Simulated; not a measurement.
**V_Ga-Bi_N in GaN (F-43m), charge −2**

How does the lattice of GaN (F-43m) respond to V_Ga-Bi_N at charge −2, and which states lie at the filling edge? The model is a cell of 54 host atoms with 1 site emptied and Bi put on another atom's site.

Main program and level: unnamed code; plane-wave PAW DFT, r2SCAN; relaxation and single points of a defect supercell at fixed charge in a uniform background.

## (1) Starting point

The cell holds 53 atoms: 26 Ga, 26 N and 1 Bi. Its edges and angles: a = 9.542 Å, b = 9.542 Å, c = 9.542 Å, α = 60.0°, β = 60.0°, γ = 60.0°. It derives from GaN (space group F-43m). Nearest the centre at fractional (0.375, 0.542, 0.708): Bi30 at 0.97 Å, Ga46 at 2.45 Å, N34 at 2.45 Å, Ga29 at 2.45 Å, Ga25 at 2.45 Å, N18 at 2.45 Å, N35 at 2.45 Å, N28 at 3.33 Å. The cell carries charge −2.

Coordinates:

```xyz
53
Lattice="0.0000 6.7473 6.7473 6.7473 0.0000 6.7473 6.7473 6.7473 0.0000" Properties=species:S:1:pos:R:3 pbc="T T T"
Ga    0.0000    0.0000    0.0000
N     1.1245    1.1245    1.1245
Ga    2.2491    2.2491    0.0000
N     3.3736    3.3736    1.1245
Ga    4.4982    4.4982    0.0000
N     5.6227    5.6227    1.1245
Ga    2.2491    0.0000    2.2491
N     3.3736    1.1245    3.3736
Ga    4.4982    2.2491    2.2491
N     5.6227    3.3736    3.3736
Ga    6.7473    4.4982    2.2491
N     7.8718    5.6227    3.3736
Ga    4.4982    0.0000    4.4982
N     5.6227    1.1245    5.6227
Ga    6.7473    2.2491    4.4982
N     7.8718    3.3736    5.6227
Ga    8.9964    4.4982    4.4982
N    10.1209    5.6227    5.6227
Ga    0.0000    2.2491    2.2491
N     1.1245    3.3736    3.3736
Ga    2.2491    4.4982    2.2491
N     3.3736    5.6227    3.3736
Ga    4.4982    6.7473    2.2491
N     5.6227    7.8718    3.3736
Ga    2.2491    2.2491    4.4982
N     3.3736    3.3736    5.6227
Ga    4.4982    4.4982    4.4982
N     5.6227    5.6227    5.6227
Ga    6.7473    6.7473    4.4982
Bi    7.8718    7.8718    5.6227
Ga    4.4982    2.2491    6.7473
N     5.6227    3.3736    7.8718
Ga    6.7473    4.4982    6.7473
N     7.8718    5.6227    7.8718
N    10.1209    7.8718    7.8718
Ga    0.0000    4.4982    4.4982
N     1.1245    5.6227    5.6227
Ga    2.2491    6.7473    4.4982
N     3.3736    7.8718    5.6227
Ga    4.4982    8.9964    4.4982
N     5.6227   10.1209    5.6227
Ga    2.2491    4.4982    6.7473
N     3.3736    5.6227    7.8718
Ga    4.4982    6.7473    6.7473
N     5.6227    7.8718    7.8718
Ga    6.7473    8.9964    6.7473
N     7.8718   10.1209    7.8718
Ga    4.4982    4.4982    8.9964
N     5.6227    5.6227   10.1209
Ga    6.7473    6.7473    8.9964
N     7.8718    7.8718   10.1209
Ga    8.9964    8.9964    8.9964
N    10.1209   10.1209   10.1209
```

The host's dielectric constants go in as inputs: 6.00 for the electrons alone, 10.56 with the ions, computed on the host (DFPT, PBEsol, on the r2SCAN cell), and a cell off the functional's own equilibrium shifts the ionic part.

The cell's shortest repeat is 9.5 Å.

Spin is on, and the cell's moment is fixed at 1 μB.

## (2) Relaxation, r2SCAN

Each atom starts 0.05 Å or so off its site in a random direction: a symmetric start keeps its symmetry, and would miss off-centre moves and Jahn–Teller distortions. Forces are taken on a 2×2×2 shifted mesh. The cell holds 2 electrons more than the neutral one, with a uniform background that keeps it neutral on the whole. The electron count is odd, so at least one spin is unpaired; this run locks the moment at 1 μB.

The input, qm2_M1.relax/input.yaml:

```yaml
crystal:
  lattice:
    - [0.0, 6.74729083, 6.74729083]
    - [6.74729083, 0.0, 6.74729083]
    - [6.74729083, 6.74729083, 0.0]
  atoms:
    - { symbol: Ga, position: [0.0, 0.0, 0.0] }
    - { symbol: "N", position: [0.08333333, 0.08333333, 0.08333333] }
    - { symbol: Ga, position: [0.0, 0.0, 0.33333333] }
    - { symbol: "N", position: [0.08333333, 0.08333333, 0.41666667] }
    - { symbol: Ga, position: [0.0, 0.0, 0.66666667] }
    - { symbol: "N", position: [0.08333333, 0.08333333, 0.75] }
    - { symbol: Ga, position: [0.0, 0.33333333, 0.0] }
    - { symbol: "N", position: [0.08333333, 0.41666667, 0.08333333] }
    - { symbol: Ga, position: [0.0, 0.33333333, 0.33333333] }
    - { symbol: "N", position: [0.08333333, 0.41666667, 0.41666667] }
    - { symbol: Ga, position: [0.0, 0.33333333, 0.66666667] }
    - { symbol: "N", position: [0.08333333, 0.41666667, 0.75] }
    - { symbol: Ga, position: [0.0, 0.66666667, 0.0] }
    - { symbol: "N", position: [0.08333333, 0.75, 0.08333333] }
    - { symbol: Ga, position: [0.0, 0.66666667, 0.33333333] }
    - { symbol: "N", position: [0.08333333, 0.75, 0.41666667] }
    - { symbol: Ga, position: [0.0, 0.66666667, 0.66666667] }
    - { symbol: "N", position: [0.08333333, 0.75, 0.75] }
    - { symbol: Ga, position: [0.33333333, 0.0, 0.0] }
    - { symbol: "N", position: [0.41666667, 0.08333333, 0.08333333] }
    - { symbol: Ga, position: [0.33333333, 0.0, 0.33333333] }
    - { symbol: "N", position: [0.41666667, 0.08333333, 0.41666667] }
    - { symbol: Ga, position: [0.33333333, 0.0, 0.66666667] }
    - { symbol: "N", position: [0.41666667, 0.08333333, 0.75] }
    - { symbol: Ga, position: [0.33333333, 0.33333333, 0.0] }
    - { symbol: "N", position: [0.41666667, 0.41666667, 0.08333333] }
    - { symbol: Ga, position: [0.33333333, 0.33333333, 0.33333333] }
    - { symbol: "N", position: [0.41666667, 0.41666667, 0.41666667] }
    - { symbol: Ga, position: [0.33333333, 0.33333333, 0.66666667] }
    - { symbol: Bi, position: [0.41666667, 0.41666667, 0.75] }
    - { symbol: Ga, position: [0.33333333, 0.66666667, 0.0] }
    - { symbol: "N", position: [0.41666667, 0.75, 0.08333333] }
    - { symbol: Ga, position: [0.33333333, 0.66666667, 0.33333333] }
    - { symbol: "N", position: [0.41666667, 0.75, 0.41666667] }
    - { symbol: "N", position: [0.41666667, 0.75, 0.75] }
    - { symbol: Ga, position: [0.66666667, 0.0, 0.0] }
    - { symbol: "N", position: [0.75, 0.08333333, 0.08333333] }
    - { symbol: Ga, position: [0.66666667, 0.0, 0.33333333] }
    - { symbol: "N", position: [0.75, 0.08333333, 0.41666667] }
    - { symbol: Ga, position: [0.66666667, 0.0, 0.66666667] }
    - { symbol: "N", position: [0.75, 0.08333333, 0.75] }
    - { symbol: Ga, position: [0.66666667, 0.33333333, 0.0] }
    - { symbol: "N", position: [0.75, 0.41666667, 0.08333333] }
    - { symbol: Ga, position: [0.66666667, 0.33333333, 0.33333333] }
    - { symbol: "N", position: [0.75, 0.41666667, 0.41666667] }
    - { symbol: Ga, position: [0.66666667, 0.33333333, 0.66666667] }
    - { symbol: "N", position: [0.75, 0.41666667, 0.75] }
    - { symbol: Ga, position: [0.66666667, 0.66666667, 0.0] }
    - { symbol: "N", position: [0.75, 0.75, 0.08333333] }
    - { symbol: Ga, position: [0.66666667, 0.66666667, 0.33333333] }
    - { symbol: "N", position: [0.75, 0.75, 0.41666667] }
    - { symbol: Ga, position: [0.66666667, 0.66666667, 0.66666667] }
    - { symbol: "N", position: [0.75, 0.75, 0.75] }
  host:
    repeats: [3, 3, 3]
    atoms:
      - { symbol: Ga, position: [0.0, 0.0, 0.0] }
      - { symbol: "N", position: [0.25, 0.25, 0.25] }
total_charge: -2
basis:
  ecutwfc: 500
  xc_grid: 2
hamiltonian:
  xc: r2scan
  pseudopotentials: { kind: paw, paw: { folder: soft_1 } }
kpoints:
  mp_grid: { grid: [2, 2, 2], shift: [0.5, 0.5, 0.5] }
magnetization:
  spin_polarized: true
  initial_magnetization: 1
  spin_locking: { lock_magnetization: hard }
scf:
  occupations: { method: fixed }
  max_iter: 80
output:
  forces: true
  charged_corrections:
    epsilon: 6.0
    static_epsilon: 10.56
    defect_position: [0.375, 0.541667, 0.708333]
relax:
  f_tol: 0.02
  max_steps: 80
  random_displacement: { amplitude: 0.05, seed: 605 }
checkpoint:
  write: "../qm2_M1.relax.run"
  compress: false
  write_wavefunctions: true
  write_every: 100000
```

Run with:

```bash
dft run input.yaml --threads 4 --pin off --max-ram 15073MiB --backend cpu --events-out ev --progress --plain --runs-dir out
```

Numbers of over 12 decimals in the logs are rounded to 6 here.

Output:

```text
[... repeated set-up lines and file paths are left out, and long positions are rounded to six places ...]
Warning: This run holds its total moment fixed (magnetization.spin_locking.lock_magnetization: hard) and mixes its density by anderson or broyden (scf.mixing.algorithm, typed or taken by auto). [...]
Engine: dft, aarch64-unknown-linux-gnu
Pseudopotentials: kind: paw
Pseudopotential: Ga, paw, valence charge 13, recommended cutoff 500 eV (meta_gga), soft_1/Ga.paw
Pseudopotential: N, paw, valence charge 5, recommended cutoff 500 eV (meta_gga), soft_1/N.paw
Pseudopotential: Bi, paw, valence charge 15, recommended cutoff 500 eV (meta_gga), soft_1/Bi.paw
Functional definition: r2SCAN
  parameter k0 = 0.174
  parameter k1 = 0.065
  parameter a1 = 4.9479
  exchange = r2scan_x(k0 = k0, k1 = k1, a1 = a1)
  correlation = r2scan_c
Crystal: 53 atoms, lattice volume = 614.353 Å³
Basis set: ecut = 500 eV, 15593 PW (Γ), exchange–correlation on 144×144×144 points (8 copies of the dense FFT grid, shifted against one another)
Bands: 296, of which v1, the nominal top of the filled ones, is band 243 counted from 1 (242 counted from 0)
Symmetry: 1 space group operations
k-points: 4 of 8 (time reversal used)
Non-local potential: Ga, projectors of the file, l = 0: 2, l = 1: 2, l = 2: 3, l = 3: 1
Non-local potential: N, projectors of the file, l = 0: 2, l = 1: 2, l = 2: 1
Non-local potential: Bi, projectors of the file, l = 0: 2, l = 1: 2, l = 2: 2, l = 3: 1
PAW form: soft (Blöchl's): semilocal exchange-correlation on the pseudo side does not see the compensation charge
PAW frozen core: Ga, regenerated for the run's functional (the file was generated under x = pbe(κ = 0.804, μ = 0.219515), c = pbe(β = 0.066725))
PAW frozen core: N, regenerated for the run's functional (the file was generated under x = pbe(κ = 0.804, μ = 0.219515), c = pbe(β = 0.066725))
PAW frozen core: Bi, regenerated for the run's functional (the file was generated under x = pbe(κ = 0.804, μ = 0.219515), c = pbe(β = 0.066725))
PAW one-centre angular grid: Ga, 590 points (default); XC on 160 Gauss nodes
PAW one-centre angular grid: N, 302 points (default); XC on 160 Gauss nodes
PAW one-centre angular grid: Bi, 590 points (default); XC on 160 Gauss nodes
Initial density: superposition of atomic densities (chi_scale 0.1, normalization cell, long waves kept (reshape's long-wave potential 0.22 eV rms))
Starting moments: Σ|m| = 1 μB on 53 of 53 sites
Initial wavefunctions: pseudopotential atomic-orbital guess
Functional: x = r2scan, c = r2scan; τ floored in thin density (d = 2e-4 eV/Å³)
SCF iter   1: F=—  HF=-120963.694298 eV  |F-HF|=—  |Δ(HF+E_count)|=         —  Δρ=5.08e-2 (↑4.98e-2 ↓5.08e-2)  dr2=5.95e1  dr2_τ=1.88e0  dr2_m=8.19e-2  M=1.000 μB ∫|m|=1.062 μB  β_m=1.20  ethr=3.10e-3  ⟨swp⟩=5.0  Hψ=8152  notcnv=0  defer=400
preconditioner: auto → Resta (q_TF=auto, 2.623 Å⁻¹)  ε∞=4.5  [insulator: Δε(μ)=0.242 eV  Ē_g=17.710 eV  n_scr=168 (ndim 8)  ℏωp=33.0 eV  f_vac=0.000  ε∞_Penn≈4.5]
spin=Collinear: Resta preconditioning applied to the charge; magnetization (m = ρ↑ − ρ↓) channel mixes plain (no charge-response kernel on spin).
SCF iter   2: F=—  HF=-120955.874179 eV  |F-HF|=—  |Δ(HF+E_count)|=    7.82e0  Δρ=3.24e-2 (↑3.24e-2 ↓3.20e-2)  dr2=2.17e1  dr2_τ=8.82e-2  dr2_m=2.37e-3  M=1.000 μB ∫|m|=1.179 μB  β_m=1.20  ethr=3.10e-3  ⟨swp⟩=2.0  Hψ=3237  notcnv=0  defer=394  κ⁻¹=1.0e0(r=1)
SCF iter   3: F=—  HF=-120955.004571 eV  |F-HF|=—  |Δ(HF+E_count)|=   8.70e-1  Δρ=1.62e-2 (↑1.58e-2 ↓1.62e-2)  dr2=3.97e0  dr2_τ=2.10e-2  dr2_m=2.46e-3  M=1.000 μB ∫|m|=1.213 μB  β_m=1.20  ethr=3.10e-3  ⟨swp⟩=2.1  Hψ=3572  notcnv=0  defer=400  κ⁻¹=8.2e-2(r=2)
SCF iter   4: F=—  HF=-120955.192968 eV  |F-HF|=—  |Δ(HF+E_count)|=   1.88e-1  Δρ=9.10e-3 (↑9.10e-3 ↓8.86e-3)  dr2=1.21e0  dr2_τ=1.07e-2  dr2_m=1.20e-3  M=1.000 μB ∫|m|=1.194 μB  β_m=1.20  ethr=8.18e-4  ⟨swp⟩=2.0  Hψ=2609  notcnv=0  defer=411  κ⁻¹=1.4e-2(r=3)
SCF iter   5: F=—  HF=-120955.179737 eV  |F-HF|=—  |Δ(HF+E_count)|=   1.32e-2  Δρ=2.02e-3 (↑2.02e-3 ↓1.87e-3)  dr2=8.40e-2  dr2_τ=5.06e-4  dr2_m=8.53e-4  M=1.000 μB ∫|m|=1.168 μB  β_m=1.20  ethr=2.49e-4  ⟨swp⟩=3.0  Hψ=3756  notcnv=0  defer=412  κ⁻¹=6.7e-4(r=4)
SCF iter   6: F=—  HF=-120955.194771 eV  |F-HF|=—  |Δ(HF+E_count)|=   1.50e-2  Δρ=1.39e-3 (↑1.25e-3 ↓1.39e-3)  dr2=3.28e-2  dr2_τ=2.03e-4  dr2_m=3.60e-4  M=1.000 μB ∫|m|=1.173 μB  β_m=1.20  ethr=1.73e-5  ⟨swp⟩=2.0  Hψ=2626  notcnv=0  defer=412  κ⁻¹=5.5e-4(r=5)
SCF iter   7: F=—  HF=-120955.208571 eV  |F-HF|=—  |Δ(HF+E_count)|=   1.38e-2  Δρ=7.33e-4 (↑7.33e-4 ↓7.22e-4)  dr2=7.92e-3  dr2_τ=5.45e-5  dr2_m=4.20e-5  M=1.000 μB ∫|m|=1.172 μB  β_m=1.20  ethr=6.77e-6  ⟨swp⟩=2.0  Hψ=3934  notcnv=0  defer=412  κ⁻¹=1.1e-4(r=6)
SCF iter   8: F=—  HF=-120955.212130 eV  |F-HF|=—  |Δ(HF+E_count)|=   3.56e-3  Δρ=3.60e-4 (↑3.56e-4 ↓3.60e-4)  dr2=1.41e-3  dr2_τ=1.08e-5  dr2_m=1.15e-5  M=1.000 μB ∫|m|=1.169 μB  β_m=1.20  ethr=1.63e-6  ⟨swp⟩=2.0  Hψ=3742  notcnv=0  defer=412  κ⁻¹=2.0e-5(r=7)
SCF iter   9: F=—  HF=-120955.212663 eV  |F-HF|=—  |Δ(HF+E_count)|=   5.33e-4  Δρ=1.69e-4 (↑1.64e-4 ↓1.69e-4)  dr2=4.04e-4  dr2_τ=1.58e-6  dr2_m=1.87e-6  M=1.000 μB ∫|m|=1.171 μB  β_m=1.20  ethr=2.90e-7  ⟨swp⟩=2.0  Hψ=3197  notcnv=0  defer=412  κ⁻¹=5.6e-6(r=8)
[...]
relax step  17: F+E_penalty+E_count = -120969.10666476 eV  Δ(F+E_penalty+E_count) = -4.103e-5 eV  max|allowed force component| = 1.384e-2 eV/Å  Δτ_max = 0.0121 Å  (11 SCF iters, accepted)
NSCF: frozen V_eff on 4 k-points
the band table was solved once a step of the walk had ended and its energy, with any forces and stress, was formed, with the checks that follow a solve (9263 applications of the Hamiltonian). They found nothing against the state; [...]
iter 1 solved again at ethr=1.52e-12 eV; its pass at ethr=3.10e-3 eV (dr2=7.37e-9 eV) is discarded
SCF iter   1: F=—  HF=-120969.106665 eV  |F-HF|=—  |Δ(HF+E_count)|=         —  Δρ=6.92e-7 (↑6.70e-7 ↓6.92e-7)  dr2=7.37e-9  dr2_τ=4.72e-11  dr2_m=7.20e-11  M=1.000 μB ∫|m|=1.165 μB  β_m=1.20  ethr=1.52e-12  ⟨swp⟩=2.0  Hψ=8467  notcnv=0
SCF iter   2: F=-120969.106665 eV  HF=-120969.106665 eV  |F-HF|=4.18e-9  |Δ(HF+E_count)|=   4.13e-9  Δρ=5.29e-7 (↑5.29e-7 ↓5.28e-7)  dr2=4.63e-9  dr2_τ=2.54e-11  dr2_m=1.07e-11  M=1.000 μB ∫|m|=1.165 μB  ethr=1.52e-12  ⟨swp⟩=2.0  Hψ=4340  notcnv=0
SCF 18 converged in 2 iterations: F = -120969.106665 eV  dr2 = 4.63e-9
NSCF: frozen V_eff on 4 k-points
the band table was solved once a step of the walk had ended and its energy, with any forces and stress, was formed, with the checks that follow a solve (7046 applications of the Hamiltonian). They found nothing against the state; [...]
SCF converged after 2 iterations
Stability not checked: this state was not tested for a lower state beside it, because the mixer in use, unlike msr1, does not test its closes by its own steps (another_mixer; see scf.mixing.algorithm and scf.lower_state_search)
Magnetization: 1.0000 μB (243.0000 up, 242.0000 down)
Absolute magnetization: 1.1617 μB (∫|ρ↑−ρ↓|, with the PAW one-centre terms)
Spin contamination: 0.0057 ħ² per cell (⟨S²⟩ above its minimum at these occupations)
Per-site moments (μB) at R_I (Å): [(-8.402556205107701e-6, 0.802633), (-0.000506786, 0.805168), (-3.05269584718803e-5, 0.802576), [... 50 left out ...]
Free energy (F): -120969.106665 eV
Harris-Foulkes:  -120969.106665 eV  (|F-HF|=4.18e-9)
Internal energy: -120969.106665 eV  (E = F + TS)
E sigma→0 (E₀):  -120969.106665 eV
Fermi energy:    11.860834 (↑ 11.762539, ↓ 11.860834) eV
--- Per-component energies (eV) ---
  E_band       = -378.630634
  E_kinetic    = 6556.527502
  E_local      = -37921.941224  (includes V_loc(G=0)·N_el)
  E_nonlocal   = -970.630103
  E_hartree    = 23806.536345
  E_xc         = -3181.072939
  E_vxc        = -3822.636489  (∫ρ·V_xc dr)
  E_paw        = -66358.354668  (= ΣΔE_a)
  E_vpaw       = -12043.462183  (= ΣTr[D̂ρ^β])
  E_aug_tail   = 0.000718  (compensation charges beyond the density's cutoff)
  E_vtau       = 210.438557  (kinetic-family band-sum trace: ∫τ·v_τ [+ j·A + Jᵃ·Aᵃ] dr)
  E_ewald      = -42883.299274
  E_core_change = -16.873022  (= ΣΔE_core)
  E_smearing   = -0.000000  (= −TS)
  E_closure    = 0.000000  (closes the sum)
  E_deformation_potential = -36.509069  (in the stress; not in F)
  Σ components = -120969.106665   (vs F -120969.106665, Δ=0.00e0)
--- Forces (eV/Å), atoms counted from 1 ---
  atom   1  Ga    -0.00119441    -0.00036754     0.00020049
  atom   2  N     -0.00054394     0.00030075     0.00101178
  [... 9 atoms left out ...]
  atom  12  N      0.00098421    -0.00330103    -0.00287811
  [... 5 atoms left out ...]
  atom  18  N     -0.01239620     0.01363018     0.00294136
  [... 6 atoms left out ...]
  atom  25  Ga    -0.00023381    -0.00058082    -0.00357872
  [... 2 atoms left out ...]
  atom  28  N     -0.00567916    -0.00287821     0.00239871
  atom  29  Ga     0.00494461     0.00594878     0.00202831
  atom  30  Bi     0.00882691    -0.01378300     0.00575227
  [... 2 atoms left out ...]
  atom  33  Ga    -0.00599461    -0.00564175    -0.00098936
  atom  34  N      0.00375483     0.01098692    -0.00979861
  atom  35  N      0.00576289     0.00282511     0.00411334
  [... 10 atoms left out ...]
  atom  46  Ga    -0.00162575     0.00146132     0.00409003
  [... 7 atoms left out ...]
  max |Σ_I F_I| component: 2.68e-3 eV/Å
--- Charged-cell corrections in eV (Makov–Payne, q = -2.000 e, ε = 10.560) ---
  F (periodic)     = -120969.106665  (uncorrected; the corrections below are reported, never added to it)
  E_corr1          = +0.926584  (monopole, q²α_M/2εL)
  F Makov-Payne    = -120968.180081  (F + E_corr1; no measured alignment; for a localised charge, not one spread in a band: unchecked)
  no potential alignment in this run, which stands beside a crystal: run the host's input off dft write-host-input, and read the two finished runs by dft place-levels (neither reads a slab, a wire or a sheet, whose cell leaves a vacuum)
--- Band table (eV; the first three rows and the last of 8) ---
  k-point 0 ↑: bands = ["-11.4294", "-11.4193", "-11.3934", "-11.3293", [... 288 left out ...] "19.2154", "19.2757", "19.4472", "19.7701"]
  k-point 1 ↑: bands = ["-11.4294", "-11.4193", "-11.3934", "-11.3293", [... 288 left out ...] "18.9688", "19.1051", "19.1927", "19.4348"]
  [... further k-points left out ...]
--- Relaxed structure (17 steps of the walk, 16 accepted, 0 SCFs on fresh bases) ---
  F+E_penalty+E_count = -120969.10666476 eV   max|allowed force component| = 1.384e-2 eV/Å
  atoms:
    - { symbol: Ga, position: [0.001437, -0.005136, 0.000718] }
    - { symbol: N, position: [0.083087, 0.080014, 0.084455] }
    [... 9 atoms left out ...]
    - { symbol: N, position: [0.076571, 0.412698, 0.752078] }
    [... 5 atoms left out ...]
    - { symbol: N, position: [0.055155, 0.757738, 0.759582] }
    [... 6 atoms left out ...]
    - { symbol: Ga, position: [0.328175, 0.334937, 0.008324] }
    [... 2 atoms left out ...]
    - { symbol: N, position: [0.419086, 0.412743, 0.409185] }
    - { symbol: Ga, position: [0.329207, 0.334097, 0.660972] }
    - { symbol: Bi, position: [0.367180, 0.557845, 0.704197] }
    [... 2 atoms left out ...]
    - { symbol: Ga, position: [0.335640, 0.663872, 0.332369] }
    - { symbol: N, position: [0.425337, 0.755609, 0.392609] }
    - { symbol: N, position: [0.425507, 0.754554, 0.758494] }
    [... 10 atoms left out ...]
    - { symbol: Ga, position: [0.671838, 0.335138, 0.662213] }
    [... 7 atoms left out ...]
```

Wall time 30 min (4 threads of Arm Neoverse V2, shared host); peak memory 6.1 GiB.

The steps of the relaxation:

```
step  energy less that of the first step (eV)  largest force component (eV/Å)
   1                                   0.0000                         13.8107
   2                                  -8.6565                          5.9622
   3                                 -11.6001                          3.5096
   4                                 -12.9971                          1.7150
   5                                 -13.5554                          1.1222
   6                                 -13.8471                          0.3659
   7                                 -13.8917                          0.0835
   8                                 -13.8935                          0.0347
   9                                 -13.8938                          0.0089
  10                                 -13.8939                          0.0060
  11                                 -13.8939                          0.0018
  12                                 -13.8939                          0.0011
  13                                 -13.8939                          0.0012
  14                                 -13.8939                          0.0022
  15                                 -13.8927                          0.0641
  16                                 -13.8939                          0.0026
  17                                 -13.8939                          0.0138
```

Relaxation step 15 was tried and not accepted.

The atoms that moved most (Å, from the sites as typed, ahead of the random displacement, the mean shift of all atoms taken out):

```
atom      dx      dy      dz  length
Bi30   0.644  -0.635   0.622   1.098
 N18   0.117  -0.118  -0.135   0.214
 N34  -0.124  -0.096   0.099   0.186
 N35   0.088   0.125   0.093   0.179
 N26   0.030   0.081  -0.009   0.087
 N45  -0.076   0.013   0.030   0.083
 N47  -0.014   0.075   0.029   0.082
 N28  -0.077  -0.026  -0.007   0.081
```

The largest force component ends at 0.0138 eV/Å, within the tolerance of 0.02 eV/Å. The energy fell by 13.89 eV, counted from the randomly displaced start.

Neighbours of the ideal centre at the end:

```
atom  distance (Å)
Bi30         0.128
Ga46         2.478
Ga25         2.498
Ga29         2.505
 N35         2.602
 N34         2.619
 N18         2.651
Ga52         3.320
Ga31         3.321
Ga50         3.325
Ga13         3.331
Ga33         3.331
Ga17         3.336
```

[end of part 1 of 2]

[Logs are printed without paths, hosts, clocks, repeated set-up lines and the standing remarks that a program may print on its own settings, such as how far it seeks lower states.]

[Hosts, paths, dates, database ids (printed as entryN), source tags and the programs' standing remarks are cut or masked in the printed files.]

[A defect's name tells the site on which it was built; relaxed atoms can leave that site.]

[For some hosts the program warned that the k-mesh of the response run may be too coarse for force constants and the static dielectric constant; such warnings are not shown here.]
